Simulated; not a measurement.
# Angle-resolved view of trilayer T-VS2, part 3 of 3

Aim: the bands that angle-resolved photoemission would see on trilayer T-VS2, and the vacuum level.

DFT, PBEsol, plane-wave PAW, default files, scalar-relativistic.

So far. Step 2 (The crystal that the slab is cut from): The run ends at a pressure of -5.29 GPa, with forces up to 0.082 eV/Å. Step 3 (Relaxing the atoms): Moves this large partly reflect the lattice, which isn't this functional's own: the parent crystal stands at -5.3 GPa.

**4. Bands by layer (continued)**

The intensity has structure finer than the step of the table below, so its rows give means over 1 eV, whole bins alone (the curve runs from -16.3 to 1.38 eV). Peaks (eV: height): S K-beta -2.9: 100.0; S K-beta, E along x -3.1: 101; S K-beta, E along y -3.1: 101; S K-beta, E along z -2.3: 109; S L2,3 -12.4: 99.8.

Shapes are the site's partial DOS without matrix elements, which overweights lines from ligand s bands. Intensity against emission energy less the core level's binding energy, zero at the Fermi level; means over each step; values in % of the unpolarised maximum:

```tsv
emission energy less the core level's binding energy (eV)	S K-beta	S K-beta, E along x	S K-beta, E along y	S K-beta, E along z	S L2,3	V L-alpha
-15	0.948	0.889	0.889	1.06	11.2	0.963
-14	1.64	1.52	1.52	1.89	32.1	2.34
-13	2.48	2.27	2.27	2.90	78.2	6.83
-12	2.38	2.15	2.15	2.84	77.6	8.03
-11	1.89	1.80	1.80	2.05	22.7	3.09
-10	2.09	2.09	2.09	2.09	7.31	1.54
-9	2.91	2.97	2.97	2.79	3.62	1.43
-8	4.87	5.04	5.04	4.51	2.23	1.94
-7	11.1	11.8	11.8	9.78	1.67	4.19
-6	34.7	36.9	36.9	30.3	2.29	15.5
-5	72.1	75.3	75.3	65.8	4.43	36.8
-4	84.7	85.3	85.3	83.5	5.22	61.2
-3	98.0	97.4	97.4	99.1	5.87	91.9
-2	88.5	81.1	81.1	103	4.91	55.5
-1	52.3	45.7	45.7	65.4	2.07	53.8
0	19.7	16.0	16.0	26.7	1.19	53.9
```

Shapes are the site's partial DOS without matrix elements, which overweights lines from ligand s bands. Emission peaks, by row:

```tsv
line	energy (eV)	height (%)
S K-beta	-2.95	100
S K-beta, E along x	-4.6	83.01
S K-beta, E along x	-3.1	100.7
S K-beta, E along y	-4.6	83.01
S K-beta, E along y	-3.1	100.7
S K-beta, E along z	-2.35	109.3
S L2,3	-12.45	100
S L2,3	-2.65	6.439
V L-alpha	-12.35	9.62
V L-alpha	-3.1	100
V L-alpha	-0.35	75.27
```

Recipe: projected DOS times atomic cross section and asymmetry factor (linear light, 54.7° from the polarisation), occupied states only, Fermi edge at 20 K, a Lorentzian width of 0.2 eV growing by 0.08 eV per eV of binding energy, and a resolution of 0.45 eV. Each atom is damped by exp[−depth/(λ cos θ)], θ = 0° from the normal, λ from the universal curve. Curves are cut 10 eV under the photon energy, above any shell that the free atom's threshold puts out of reach, or at the lower edge of the window: 11.2 eV at 21.2 eV, 16.4 eV at 100 eV, 16.4 eV at 1486.7 eV and 16.4 eV at 5950 eV. A star in tables and legends marks shells that hold the states left over by the projection (1.1 % of the filled ones), a stand-in for orbitals that the files don't project on. Matrix elements of the solid and inelastic losses aren't modelled, nor non-dipole terms, which matter above 3 keV.

How the area divides among the shells (%):

```tsv
shell	21.2 eV	100 eV	1486.7 eV	5950 eV
S 3s	0.0	11.7	54.8	80.2
S 3p	56.6	31.5	34.7	14.6
V 4s	0.1	0.3	2.0	3.9
V 3d	43.2	56.4	8.2	1.2
```

Cross sections used, in Mb an electron:

```tsv
shell	21.2 eV	100 eV	1486.7 eV	5950 eV
S 3s	-	0.12	9.8e-4	3.4e-5
S 3p	1.1	0.13	2.5e-4	2.5e-6
V 4s	0.075	0.024	2.5e-4	1.2e-5
V 3d	2.0	0.54	1.4e-4	4.7e-7
```

Regions along c: top from 20.5 to 26.6 Å, middle from 14.0 to 16.1 Å. The top region's edge passes close to a layer, so the weights are only a guide.

States with weight above 0.08 nearest the zero at K of the zone, within the window kept, -6.3 to 2.1 eV (levels that the program groups as degenerate share a row):

```tsv
E (eV)	weight, total	weight, top	weight, middle	spin
0.29	1.00	0.00	0.94	up
0.29	2.00	0.58	0.00	up
0.60	2.00	0.29	0.79	up
0.70	1.00	0.29	0.01	up
0.72	1.00	0.29	0.00	up
0.78	2.00	0.30	0.86	up
0.86	1.00	0.00	0.93	down
0.87	2.00	0.57	0.01	down
1.11	2.00	0.28	0.83	down
1.21	1.00	0.29	0.01	down
```

States with weight above 0.08 nearest the zero at Γ of the zone, within the window kept, -6.3 to 2.1 eV (levels that the program groups as degenerate share a row):

```tsv
E (eV)	weight, total	weight, top	weight, middle	spin
0.00	2.00	0.24	0.26	down
0.02	1.00	0.21	0.24	up
0.03	2.00	0.09	1.52	down
0.06	2.00	0.20	0.31	up
0.06	2.00	0.52	0.11	down
0.07	2.00	0.51	0.05	down
0.15	2.00	0.45	0.22	down
0.17	2.00	0.51	0.01	up
0.21	2.00	0.30	0.22	down
0.25	2.00	0.31	0.21	up
```

The largest force component on a free atom is 0.087 eV/Å. The relaxation held a dispersion term that this run leaves out, so the two needn't agree; the term doesn't enter the levels. At the Fermi level the DOS is 5.46 states/eV a cell, and on the broadened curves V 3d holds 74 % of the total there.

**5. Density and potential on the grid**

The density, the localisation function and the potential are written on the grid, to look at the bonding.

Input file input.yaml:

```yaml
crystal:
  lattice:
    - [3.2685498829, 3.0e-10, 0.0]
    - [-1.6342749417, 2.830647232, 0.0]
    - [0.0, 0.0, 30.1288264768]
  atoms:
    - { symbol: S, position: [0.6666666667, 0.3333333333, 0.7298984356] }
    - { symbol: V, position: [0.0, 0.0, 0.6829258398], spin: 2.0 }
    - { symbol: S, position: [0.3333333333, 0.6666666667, 0.6364665829] }
    - { symbol: S, position: [0.0, 0.0, 0.5465782468] }
    - { symbol: V, position: [0.3333333333, 0.6666666667, 0.5], spin: 2.0 }
    - { symbol: S, position: [0.6666666667, 0.3333333333, 0.4534217532] }
    - { symbol: S, position: [0.3333333333, 0.6666666667, 0.3635334171] }
    - { symbol: V, position: [0.6666666667, 0.3333333333, 0.3170741602], spin: 2.0 }
    - { symbol: S, position: [0.0, 0.0, 0.2701015644] }
magnetization:
  spin_polarized: true
kpoints:
  mp_grid: { grid: [12, 12, 1] }
scf:
  occupations: { method: fermi_dirac, width: 0.05 }
  n_extra_bands: 9
hamiltonian:
  xc: pbesol
  pseudopotentials: { kind: paw }
output:
  forces: true
  write_density: true
  write_potential: true
  elf: true
  volumetric_format: npy
```

Started as:

```
$ dft run input.yaml --threads 4 --pin off --max-ram 8192MiB --backend cpu --events-out ev --progress --plain --runs-dir out
```

Numbers of over 12 decimals in the logs are rounded to 6 here.

Log:

```text
[...]
Crystal: 9 atoms, lattice volume = 278.755 Å³
Basis set: ecut = 420 eV, 5537 PW (Γ), exchange–correlation on 48×48×432 points (8 copies of the dense FFT grid, shifted against one another)
Bands: 47, of which v1, the nominal top of the filled ones, is band 38 counted from 1 (37 counted from 0)
Symmetry: 12 space group operations
[...]
k-points: 19 of 144
[...]
Starting moments: Σ|m| = 6 μB on 3 of 9 sites
[...]
SCF iter   1: F=—  HF=-13977.404974 eV  |F-HF|=—  |Δ(HF+E_count)|=         —  Δρ=5.88e-2 (↑5.88e-2 ↓2.41e-2)  dr2=8.26e0  dr2_m=3.41e0  M=1.749 μB ∫|m|=2.513 μB  β_m=0.30  ethr=3.10e-3  ⟨swp⟩=7.6  Hψ=7873  notcnv=0
[...]
SCF iter  14: F=-13973.260048 eV  HF=-13973.260048 eV  |F-HF|=3.42e-10  |Δ(HF+E_count)|=  9.31e-10  Δρ=3.44e-7 (↑3.44e-7 ↓3.26e-7)  dr2=1.36e-9  dr2_m=7.08e-11  M=1.711 μB ∫|m|=2.176 μB  ethr=1.52e-11  ⟨swp⟩=6.1  Hψ=10335  notcnv=0
SCF 1 converged in 14 iterations: F = -13973.260048 eV  dr2 = 1.36e-9
[...]
SCF iter   3: F=—  HF=-13973.248224 eV  |F-HF|=—  |Δ(HF+E_count)|=   2.92e-3  Δρ=2.37e-4 (↑2.37e-4 ↓2.27e-4)  dr2=4.30e-3  dr2_m=1.69e-5  M=-0.566 μB ∫|m|=2.117 μB  ethr=1.33e-6  ⟨swp⟩=1.0  Hψ=5463  notcnv=0
[...]
SCF converged after 14 iterations
[...]
Magnetization: 1.7115 μB (38.3557 up, 36.6443 down)
Absolute magnetization: 2.1757 μB (∫|ρ↑−ρ↓|, with the PAW one-centre terms)
[...]
Per-site moments (μB) at R_I (Å): [(-0.025581, 0.973012), (0.516778, 0.969197), (-0.023137, 0.969197), (-0.024752, 0.970079), (0.511467, 0.970079), (-0.024752, 0.970079), (-0.023137, 0.969197), (0.516778, 0.969197), (-0.025581, 0.973012)]
Free energy (F): -13973.260048 eV
[...]
Internal energy: -13973.215289 eV  (E = F + TS)
E sigma→0 (E₀):  -13973.237668 eV
Entropy (-TS):   -0.044759 eV (-4.973 meV/atom)
Fermi energy:    2.517828 eV
[...]
--- Forces (eV/Å), atoms counted from 1 ---
  atom   1  S     -0.00000000    -0.00000000     0.06993884
  atom   2  V     -0.00000000    -0.00000000     0.08656236
  atom   3  S      0.00000000     0.00000000     0.04366741
  atom   4  S      0.00000000    -0.00000000    -0.01414879
  atom   5  V      0.00000000    -0.00000000     0.00000000
  atom   6  S     -0.00000000    -0.00000000     0.01414879
  atom   7  S      0.00000000    -0.00000000    -0.04366741
  atom   8  V      0.00000000     0.00000000    -0.08656236
  atom   9  S      0.00000000     0.00000000    -0.06993884
  max |Σ_I F_I| component: 4.16e-17 eV/Å
--- Band table (eV; the first three rows and the last of 38) ---
  k-point 0 ↑: bands = [... 34 lower, 2.0055, 2.0055, 2.5363, 2.5733, 2.5733, 2.6901, 2.6901, 2.7659, ... 5 higher]
  k-point 1 ↑: bands = [... 34 lower, 1.7268, 1.9100, 2.3606, 2.3831, 2.4620, 2.8540, 2.9482, 2.9818, ... 5 higher]
  k-point 2 ↑: bands = [... 34 lower, 1.3383, 1.8821, 2.1533, 2.2132, 2.3053, 3.1390, 3.1759, 3.2306, ... 5 higher]
  k-point 18 ↓: bands = [... 34 lower, 0.0420, 0.1859, 3.3745, 3.3851, 3.3851, 3.6310, 3.6310, 3.7319, ... 5 higher]
```

It took 30 s on 4 threads of Arm Neoverse V2, shared host; peak memory 1.6 GiB.

Spin density in the ca plane at fractional y = 0.000, with atoms of V and S within 0.2 Å of it.

Ten even steps from '0' (-1.32 × 1e-2 e/Å³) to '9' (3.36 × 1e-2 e/Å³), each cell a mean:
```
22222222222222223454100233322222222223332001
22222222222222223331002344322222222223443200
22222222222222222222234665422222222224566432
22222222222222222222347984332223322223489743
22222222222222222222246875332222222223478643
22222222222222222221123455422222222224554321
22222222222222223342001233322222222223332100
22222222222222223465210123322222222222321012
```
Columns run along c (16.0 Å, from fractional 0.03 to 0.56 of the cell), rows up along a (3.3 Å). Atoms in or near the plane, at fractional coordinates: S at (0.55, 0.00), S at (0.27, 0.00).

Electrostatic potential energy in the ca plane at fractional y = 0.000, with atoms of V and S within 0.2 Å of it. With pseudopotentials it is smooth inside the atoms' cores, unlike the true potential.

Values in eV, 5 rows by 16 columns, each cell a mean:
```
  8   8   8   8   8   8  -4 -29  -4   5   6   7   7   5   2 -25
  8   8   8   8   8   8   6  -1  -1   0   2   7   4   1  -2  -1
  8   8   8   8   8   8   7   5  -4  -4  -1   6   1  -3  -7   3
  8   8   8   8   8   8   4 -10  -1   2   4   7   5   2   0  -8
  8   8   8   8   8   8  -7 -30  -6   5   7   7   7   6   2 -28
```
Columns run along c (16.0 Å, from fractional 0.03 to 0.56 of the cell; values clipped at the 3rd and 97th percentile), rows up along a (3.3 Å). Atoms in or near the plane, at fractional coordinates: S at (0.55, 0.00), S at (0.27, 0.00).

Valence density in the ca plane at fractional y = 0.000, with atoms of V and S within 0.2 Å of it. It is the smooth field of the valence electrons, not physical close to the nuclei.

Values in units of 1e-1 e/Å³, 5 rows by 16 columns, each cell a mean:
```
0.0 0.0 0.0 0.0 0.0 0.2 4.8 9.3 5.0 1.3 0.9 0.3 0.7 1.3 3.0 9.0
0.0 0.0 0.0 0.0 0.0 0.1 1.3 4.4 3.1 3.3 3.2 0.9 2.4 3.6 2.9 4.4
0.0 0.0 0.0 0.0 0.0 0.0 0.5 1.8 3.0 4.9 4.8 1.2 3.6 5.4 3.6 2.1
0.0 0.0 0.0 0.0 0.0 0.1 2.1 6.6 3.5 2.5 2.3 0.7 1.8 2.7 2.7 6.4
0.0 0.0 0.0 0.0 0.0 0.2 5.7 7.9 5.4 1.1 0.7 0.3 0.5 1.0 3.2 8.0
```
Columns run along c (16.0 Å, from fractional 0.03 to 0.56 of the cell), rows up along a (3.3 Å). Atoms in or near the plane, at fractional coordinates: S at (0.55, 0.00), S at (0.27, 0.00).

**6. What came out**

| Item | Value |
| --- | --- |
| work function | 5.67 eV |
| V 3d centre of the filled part above −10 eV, from the plotted curve, middle | -2.59 eV |

**Reading.** The Fermi level of trilayer T-VS2 lies 5.67 eV below the vacuum. At 21.2 eV the valence spectrum has its highest listed peaks within 10.8 eV at 0.3 eV (V 3d), 3.0 eV (S 3p) and 4.8 eV (S 3p). At 1486.7 eV the valence spectrum has its highest listed peaks within 13 eV at 3.0 eV (S 3p), 4.8 eV (S 3p) and 12.4 eV (S 3s). The shell named is the one with most of the intensity, cross sections included, not always the one with most states there. In the main run, from 1486.7 eV towards hard X-rays the S 3s share grows by 25 points, as its cross section falls more slowly with photon energy than those of the shells it gains on. The state is magnetic, reached from one typed start. The structure comes from a computed Materials Project entry, not from a measurement. The in-plane lattice is the parent's, not this functional's own. Small or evenly spaced maxima in the DOS and spectra can be ripples of the k-mesh.

[Logs are printed without paths, hosts, clocks, repeated set-up lines and the standing remarks that a program may print on its own settings, such as how far it seeks lower states.]

[Hosts, paths, dates, database ids (printed as entryN), source tags and the programs' standing remarks are cut or masked in the printed files.]

[Maps of the electrostatic potential energy from the program leave out the sawtooth potential of an applied field or a dipole correction, so their vacuum need not be flat; work functions include it.]
